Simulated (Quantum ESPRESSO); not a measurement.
# Monolayer T-CdBr2: surface electronic structure

Wanted: the bands by layer, the work function or ionisation potential, and valence spectra of monolayer T-CdBr2. Spin–orbit coupling is left out of the bands unless a step names it.

Program: Quantum ESPRESSO 7.5. Level of theory: DFT, PBEsol, plane waves, ultrasoft GBRV pseudopotentials, scalar-relativistic. Results are calculated unless marked as measured.

This is a report of a sequence of runs, with most program output left out.

## 1. Starting point

The cell holds 3 atoms: 2 Br and 1 Cd. Its edges and angles: a = 3.950 Å, b = 3.950 Å, c = 18.112 Å, α = 90.0°, β = 90.0°, γ = 120.0°. It derives from CdBr2. How the cell was made: sheets cut from a layered crystal; 1 sheet; biaxial strain (%): 0. Regions: L1, 1 atom (1 Br); L2, 1 atom (1 Cd); L3, 1 atom (1 Br). Vacuum lies along c.

## 2. Relaxing the atoms

Levels and vacuum steps follow bond lengths, so the atoms are relaxed first. A dispersion term is on.

relax.in reads:

```
&control
  calculation = 'relax'
  prefix = 'pes'
  outdir = './tmp'
  pseudo_dir = './pp'
  tprnfor = .true.
  nstep = 45
  forc_conv_thr = 0.00117
/
&system
  ibrav = 0
  nat = 3
  ntyp = 2
  ecutwfc = 40.0
  ecutrho = 200.0
  occupations = 'smearing'
  nbnd = 21
  smearing = 'fd'
  degauss = 0.00147
  vdw_corr = 'dft-d3'
  dftd3_version = 4
/
&electrons
  conv_thr = 1.8e-08
  mixing_beta = 0.3
  electron_maxstep = 120
  mixing_mode = 'local-TF'
/
&ions
/
ATOMIC_SPECIES
Br 79.9040 br_pbesol_v1.4.uspp.F.UPF
Cd 112.4140 cd_pbesol_v1.uspp.F.UPF
CELL_PARAMETERS angstrom
 3.950000000 0.000000000 0.000000000
 -1.975000000 3.420800345 0.000000000
 0.000000000 0.000000000 18.111666667
ATOMIC_POSITIONS crystal
Br 0.333333333 0.666666667 0.585902273
Cd 0.666666667 0.333333333 0.500000000
Br 0.000000000 0.000000000 0.414097727
K_POINTS automatic
6 6 1 0 0 0
```

On the command line:

```
$ OMP_NUM_THREADS=1 mpirun -n 4 pw.x -nk 4 -in relax.in > relax.out
```

The job ended after 51 s (4 MPI ranks of Arm Neoverse V1, shared host; 3.4 min of CPU time).

Hardly anything moved in the relaxation; the energy changed by under 0.2 meV an atom.

Numbers from this step:

| Property | Result |
| --- | --- |
| free energy | -2663.0430 eV |
| Fermi energy | -2.376 eV |
| gap on the k-mesh | 3.322 eV |

## 3. Self-consistent run

The self-consistent run comes first.

scf.in reads:

```
&control
  calculation = 'scf'
  prefix = 'pes'
  outdir = './tmp'
  pseudo_dir = './pp'
  tprnfor = .true.
/
&system
  ibrav = 0
  nat = 3
  ntyp = 2
  ecutwfc = 40.0
  ecutrho = 200.0
  occupations = 'smearing'
  nbnd = 21
  smearing = 'fd'
  degauss = 0.00147
/
&electrons
  conv_thr = 1.8e-08
  mixing_beta = 0.3
  electron_maxstep = 120
  mixing_mode = 'local-TF'
/
ATOMIC_SPECIES
Br 79.9040 br_pbesol_v1.4.uspp.F.UPF
Cd 112.4140 cd_pbesol_v1.uspp.F.UPF
CELL_PARAMETERS angstrom
 3.949999880 0.000000000 0.000000000
 -1.974999940 3.420798650 0.000000000
 0.000000000 0.000000000 18.111665850
ATOMIC_POSITIONS crystal
Br 0.333333330 0.666666670 0.586072640
Cd 0.666666670 0.333333330 0.500000000
Br 0.000000000 0.000000000 0.413927360
K_POINTS automatic
12 12 1 0 0 0
```

On the command line:

```
$ OMP_NUM_THREADS=1 mpirun -n 4 pw.x -nk 4 -in scf.in > scf.out
```

It took 43 s on 4 MPI ranks; 2.8 min of CPU time.

Numbers from this step:

| Quantity | Value |
| --- | --- |
| free energy | -2662.5615 eV |
| Fermi energy | -2.246 eV |

## 4. Planar potential and vacuum level

pp.x writes the bare plus Hartree potential and average.x takes its planar mean, whose flat part in the vacuum is the vacuum level.

pp.in reads:

```
&inputpp
  prefix = 'pes'
  outdir = './tmp'
  filplot = 'v.dat'
  plot_num = 11
/
```

average.in reads:

```
1
v.dat
1.0
400
3
3.779
```

On the command line:

```
$ OMP_NUM_THREADS=1 pp.x -in pp.in > pp.out
$ OMP_NUM_THREADS=1 average.x < average.in > average.out
```

Wall time 2.2 s (1 MPI rank).

Numbers from this step:

```
ionisation potential, upper face                                    : 7.147 eV
upper vacuum level less the lowest empty level (Kohn–Sham affinity) : 3.825 eV
ionisation potential, lower face                                    : 7.147 eV
```

From the valence-band maximum. The planar mean, electrostatic potential by z:

| z (Å) | planar mean, electrostatic potential (eV) |
| --- | --- |
| 0.0 | 7.15 |
| 0.5 | 7.15 |
| 1.0 | 7.15 |
| 1.5 | 7.15 |
| 2.0 | 7.15 |
| 2.5 | 7.15 |
| 3.0 | 7.15 |
| 3.5 | 7.15 |
| 4.0 | 7.15 |
| 4.5 | 7.14 |
| 5.0 | 7.13 |
| 5.5 | 7.08 |
| 6.0 | 6.80 |
| 6.5 | 5.39 |
| 7.0 | 1.90 |
| 7.5 | 8.78 |
| 8.0 | -0.433 |
| 8.5 | -2.18 |
| 9.0 | -4.65 |
| 9.5 | -2.87 |
| 10.0 | -1.35 |
| 10.5 | 7.86 |
| 11.0 | 3.37 |
| 11.5 | 4.65 |
| 12.0 | 6.64 |
| 12.5 | 7.05 |
| 13.0 | 7.13 |
| 13.5 | 7.14 |
| 14.0 | 7.15 |
| 14.5 | 7.15 |
| 15.0 | 7.15 |
| 15.5 | 7.15 |
| 16.0 | 7.15 |
| 16.5 | 7.15 |
| 17.0 | 7.15 |
| 17.5 | 7.15 |
| 18.0 | 7.15 |

## 5. Bands by layer

The bands are solved at chosen points on the fixed potential, and their plane-wave coefficients give each state's share by layer.

bands.in reads:

```
&control
  calculation = 'bands'
  prefix = 'pes'
  outdir = './tmp'
  pseudo_dir = './pp'
  verbosity = 'high'
/
&system
  ibrav = 0
  nat = 3
  ntyp = 2
  ecutwfc = 40.0
  ecutrho = 200.0
  occupations = 'smearing'
  nbnd = 21
  smearing = 'fd'
  degauss = 0.00147
/
&electrons
  conv_thr = 1.8e-08
  mixing_beta = 0.3
  electron_maxstep = 120
  mixing_mode = 'local-TF'
  diago_full_acc = .true.
/
ATOMIC_SPECIES
Br 79.9040 br_pbesol_v1.4.uspp.F.UPF
Cd 112.4140 cd_pbesol_v1.uspp.F.UPF
CELL_PARAMETERS angstrom
 3.949999880 0.000000000 0.000000000
 -1.974999940 3.420798650 0.000000000
 0.000000000 0.000000000 18.111665850
ATOMIC_POSITIONS crystal
Br 0.333333330 0.666666670 0.586072640
Cd 0.666666670 0.333333330 0.500000000
Br 0.000000000 0.000000000 0.413927360
K_POINTS crystal
48
 0.33333333 0.33333333 0.00000000 1
 0.31666667 0.31666667 0.00000000 1
 0.30000000 0.30000000 0.00000000 1
 0.28333333 0.28333333 0.00000000 1
 0.26666667 0.26666667 0.00000000 1
 0.25000000 0.25000000 0.00000000 1
 ! [... 40 more points ...]
 0.36666667 0.26666667 0.00000000 1
 0.35000000 0.30000000 0.00000000 1
```

On the command line:

```
$ OMP_NUM_THREADS=1 mpirun -n 4 pw.x -nk 4 -in bands.in > bands.out
```

Elapsed: 79 s, on 4 MPI ranks.

A(k,E), total over k along the path and E. Zero: valence-band maximum.

Values in eV⁻¹, 12 rows by 16 columns, each cell a mean:
```
0.86 0.88 0.88 0.89 0.94 0.53 0.13 0.25 0.86 0.93 0.94 0.88 0.78 0.90 0.93 0.87
0.03 0.04 0.04 0.04 0.07 0.53 0.94 0.82 0.17 0.06 0.07 0.15 0.26 0.12 0.05 0.04
0.02 0.02 0.03 0.03 0.03 0.05 0.07 0.06 0.04 0.03 0.03 0.03 0.04 0.03 0.03 0.02
0.04 0.04 0.04 0.05 0.05 0.07 0.08 0.07 0.06 0.05 0.05 0.05 0.05 0.04 0.04 0.04
0.13 0.16 0.18 0.19 0.30 0.75 1.39 1.07 0.70 0.53 0.42 0.37 0.35 0.23 0.16 0.13
1.90 1.88 1.99 2.56 2.98 3.82 3.46 3.71 3.37 2.40 1.83 1.79 1.78 1.86 1.90 1.90
0.66 1.18 1.53 1.92 1.84 0.57 0.34 0.38 1.07 1.89 1.92 1.94 1.93 1.89 1.35 0.65
2.47 1.95 1.50 0.56 0.16 0.13 0.12 0.13 0.14 0.41 1.03 0.83 0.46 0.68 1.65 2.48
1.02 1.01 0.99 0.98 0.96 0.96 0.96 0.96 0.96 0.97 1.00 1.20 1.53 1.37 1.07 1.02
0.18 0.17 0.13 0.10 0.08 0.07 0.07 0.07 0.07 0.08 0.12 0.19 0.25 0.24 0.20 0.18
0.11 0.11 0.10 0.09 0.07 0.07 0.07 0.07 0.07 0.07 0.09 0.10 0.10 0.10 0.11 0.11
1.92 1.88 1.61 1.32 1.07 1.02 1.04 1.03 1.03 1.15 1.59 1.94 2.03 2.02 2.05 1.93
```
Columns: k along the path (Å⁻¹) from 0 to 2.51; rows upwards: E (eV) from -6.51 to 4.55.

A(k,E), top over k along the path and E. Zero: valence-band maximum.

Values in eV⁻¹, 12 rows by 16 columns, each cell a mean:
```
0.20 0.20 0.20 0.19 0.21 0.12 0.03 0.06 0.20 0.21 0.21 0.20 0.18 0.21 0.22 0.21
0.01 0.01 0.01 0.01 0.02 0.12 0.22 0.19 0.04 0.01 0.02 0.03 0.06 0.03 0.01 0.01
0.01 0.01 0.01 0.01 0.01 0.01 0.02 0.02 0.01 0.01 0.01 0.01 0.01 0.01 0.01 0.01
0.01 0.01 0.01 0.01 0.02 0.02 0.03 0.02 0.02 0.02 0.02 0.01 0.01 0.01 0.01 0.01
0.04 0.05 0.06 0.06 0.11 0.27 0.51 0.39 0.26 0.20 0.15 0.13 0.12 0.08 0.05 0.04
0.61 0.61 0.67 0.87 1.02 1.32 1.20 1.28 1.15 0.80 0.60 0.59 0.59 0.62 0.62 0.61
0.22 0.39 0.49 0.61 0.60 0.18 0.11 0.12 0.35 0.63 0.63 0.61 0.60 0.58 0.42 0.22
0.75 0.58 0.46 0.18 0.05 0.03 0.03 0.03 0.04 0.12 0.31 0.25 0.14 0.21 0.50 0.75
0.25 0.25 0.24 0.24 0.23 0.23 0.23 0.23 0.23 0.23 0.24 0.31 0.42 0.37 0.27 0.25
0.04 0.04 0.03 0.02 0.02 0.01 0.01 0.01 0.01 0.02 0.03 0.04 0.06 0.05 0.04 0.04
0.01 0.01 0.01 0.01 0.01 0.01 0.01 0.01 0.01 0.01 0.01 0.01 0.01 0.01 0.01 0.01
0.06 0.06 0.05 0.03 0.02 0.02 0.02 0.02 0.02 0.02 0.04 0.06 0.06 0.06 0.07 0.06
```
Columns: k along the path (Å⁻¹) from 0 to 2.51; rows upwards: E (eV) from -6.51 to 4.55.

A(k,E), middle over k along the path and E. Zero: valence-band maximum.

Values in eV⁻¹, 12 rows by 16 columns, each cell a mean:
```
0.24 0.24 0.23 0.22 0.20 0.10 0.02 0.04 0.17 0.22 0.24 0.23 0.21 0.24 0.25 0.24
0.01 0.01 0.01 0.01 0.01 0.10 0.17 0.15 0.03 0.01 0.02 0.04 0.07 0.03 0.01 0.01
0.00 0.00 0.00 0.00 0.00 0.01 0.01 0.01 0.00 0.00 0.01 0.01 0.01 0.01 0.01 0.00
0.01 0.01 0.01 0.01 0.00 0.01 0.01 0.01 0.01 0.00 0.01 0.01 0.01 0.01 0.01 0.01
0.01 0.02 0.02 0.01 0.02 0.04 0.06 0.05 0.03 0.02 0.02 0.02 0.02 0.02 0.02 0.01
0.16 0.15 0.13 0.15 0.16 0.21 0.17 0.19 0.19 0.16 0.13 0.13 0.13 0.13 0.15 0.16
0.05 0.09 0.15 0.18 0.14 0.04 0.03 0.03 0.08 0.14 0.15 0.19 0.20 0.20 0.13 0.05
0.30 0.25 0.17 0.06 0.02 0.02 0.02 0.02 0.02 0.05 0.12 0.10 0.06 0.08 0.20 0.30
0.20 0.20 0.20 0.21 0.21 0.21 0.21 0.21 0.21 0.21 0.21 0.22 0.25 0.23 0.21 0.20
0.05 0.04 0.04 0.03 0.02 0.02 0.02 0.02 0.02 0.02 0.03 0.05 0.06 0.06 0.05 0.05
0.06 0.06 0.05 0.05 0.04 0.03 0.03 0.03 0.03 0.04 0.05 0.05 0.05 0.05 0.06 0.06
1.24 1.20 1.03 0.84 0.67 0.65 0.65 0.65 0.65 0.73 1.03 1.27 1.34 1.33 1.34 1.25
```
Columns: k along the path (Å⁻¹) from 0 to 2.51; rows upwards: E (eV) from -6.51 to 4.55.

Peaks of A(k,E) at the labelled points: for each region the eleven nearest the zero at most, each over 6 % of that point's highest, and the highest may be left out; weight and spread sum the levels within three half widths or 0.3 eV, so near peaks share levels. Peaks of the spectral function, the first 40 of 48 rows:

| point | weight on | E (eV) | A (1/eV) | weight near the peak | rms spread of levels (eV) |
| --- | --- | --- | --- | --- | --- |
| K | total | -3.56 | 3.261 | 1 | 0 |
| K | total | -2.32 | 6.708 | 2 | 0 |
| K | total | -2.02 | 3.86 | 3 | 0.144 |
| K | total | -0.48 | 6.396 | 2 | 0 |
| K | total | 4.44 | 3.173 | 1 | 0 |
| K | top | -3.56 | 0.779 | 0.239 | 0 |
| K | top | -2.32 | 1.942 | 0.573 | 0 |
| K | top | -2.02 | 1.346 | 0.936 | 0.148 |
| K | top | -0.48 | 2.05 | 0.641 | 0 |
| K | top | 4.44 | 0.752 | 0.237 | 0 |
| K | middle | -3.56 | 0.654 | 0.2 | 0 |
| K | middle | -2.32 | 0.986 | 0.305 | 0 |
| K | middle | -0.48 | 0.543 | 0.169 | 0 |
| K | middle | 4.44 | 0.886 | 0.279 | 0 |
| Γ | total | -3.2 | 3.212 | 1 | 0 |
| Γ | total | -0.84 | 3.699 | 1 | 0 |
| Γ | total | -0.48 | 6.861 | 2 | 0 |
| Γ | total | 0 | 6.673 | 2 | 0 |
| Γ | total | 3.32 | 3.209 | 1 | 0 |
| Γ | top | -3.2 | 0.758 | 0.236 | 0 |
| Γ | top | -0.84 | 1.116 | 0.291 | 0 |
| Γ | top | -0.48 | 2.468 | 0.724 | 0 |
| Γ | top | 0 | 2.475 | 0.744 | 0 |
| Γ | top | 3.32 | 0.736 | 0.229 | 0 |
| Γ | middle | -3.2 | 0.707 | 0.22 | 0 |
| Γ | middle | -0.86 | 0.287 | 0.084 | 0 |
| Γ | middle | -0.48 | 0.24 | 0.065 | 0 |
| Γ | middle | 0 | 0.308 | 0.092 | 0 |
| Γ | middle | 3.32 | 0.593 | 0.186 | 0 |
| M | total | -6.48 | 7.428 | 3 | 0.075 |
| M | total | -3.66 | 3.273 | 1 | 0 |
| M | total | -2.94 | 3.291 | 1 | 0 |
| M | total | -1.48 | 5.759 | 2 | 0.034 |
| M | total | -0.32 | 3.966 | 2 | 0.094 |
| M | total | -0.16 | 3.968 | 2 | 0.094 |
| M | total | 3.78 | 3.171 | 1 | 0 |
| M | top | -3.66 | 0.805 | 0.245 | 0 |
| M | top | -2.94 | 1 | 0.306 | 0 |
| M | top | -1.48 | 1.79 | 0.621 | 0.034 |
| M | top | -0.32 | 1.224 | 0.674 | 0.093 |

States with weight above 0.08 nearest the zero at K of the zone, within the window kept, -6.8 to 4.5 eV (levels that the program groups as degenerate share a row):

| E (eV) | weight, total | weight, top | weight, middle |
| --- | --- | --- | --- |
| -6.71 | 2.00 | 0.08 | 1.00 |
| -6.58 | 2.00 | 0.05 | 1.67 |
| -6.55 | 1.00 | 0.03 | 0.45 |
| -3.56 | 1.00 | 0.24 | 0.20 |
| -2.31 | 2.00 | 0.57 | 0.30 |
| -2.01 | 1.00 | 0.36 | 0.02 |
| -0.48 | 2.00 | 0.64 | 0.17 |
| 4.45 | 1.00 | 0.24 | 0.28 |

States with weight above 0.08 nearest the zero at Γ of the zone, within the window kept, -6.8 to 4.5 eV (levels that the program groups as degenerate share a row):

| E (eV) | weight, total | weight, top | weight, middle |
| --- | --- | --- | --- |
| -6.77 | 1.00 | 0.04 | 0.52 |
| -6.59 | 2.00 | 0.02 | 1.31 |
| -3.19 | 1.00 | 0.24 | 0.22 |
| -0.85 | 1.00 | 0.29 | 0.08 |
| -0.48 | 2.00 | 0.72 | 0.07 |
| 0.00 | 2.00 | 0.74 | 0.09 |
| 3.32 | 1.00 | 0.23 | 0.19 |

States with weight above 0.08 nearest the zero at M of the zone, within the window kept, -6.8 to 4.5 eV (levels that the program groups as degenerate share a row):

| E (eV) | weight, total | weight, top | weight, middle |
| --- | --- | --- | --- |
| -6.62 | 1.00 | 0.06 | 0.44 |
| -6.48 | 1.00 | 0.00 | 0.84 |
| -6.45 | 1.00 | 0.04 | 0.58 |
| -3.65 | 1.00 | 0.24 | 0.20 |
| -2.93 | 1.00 | 0.31 | 0.11 |
| -1.51 | 1.00 | 0.30 | 0.13 |
| -1.45 | 1.00 | 0.32 | 0.08 |
| -0.33 | 1.00 | 0.29 | 0.10 |
| -0.15 | 1.00 | 0.39 | 0.03 |
| 3.78 | 1.00 | 0.23 | 0.27 |

## 6. Results

```json
{
 "ionisation potential": "7.15 eV",
 "electron affinity (Kohn–Sham)": "3.82 eV"
}
```

In words: The valence top of monolayer T-CdBr2 lies 7.15 eV below the vacuum and the lowest empty level 3.82 eV. The gap on the path is direct at Γ. The in-plane lattice is the parent's, not this functional's own, and band edges are sensitive to such strain. Spin–orbit coupling is left out, which matters for the heavy atoms here. The affinity uses the Kohn–Sham gap, which is too small, so the true affinity is lower and the true ionisation potential usually higher.

[Logs are printed without paths, hosts, clocks, repeated set-up lines and the standing remarks that a program may print on its own settings, such as how far it seeks lower states.]

[Hosts, paths, dates, database ids (printed as entryN), source tags and the programs' standing remarks are cut or masked in the printed files.]

[Maps of the electrostatic potential energy from the unnamed code leave out the sawtooth potential of an applied field or a dipole correction, so their vacuum need not be flat; work functions include it.]
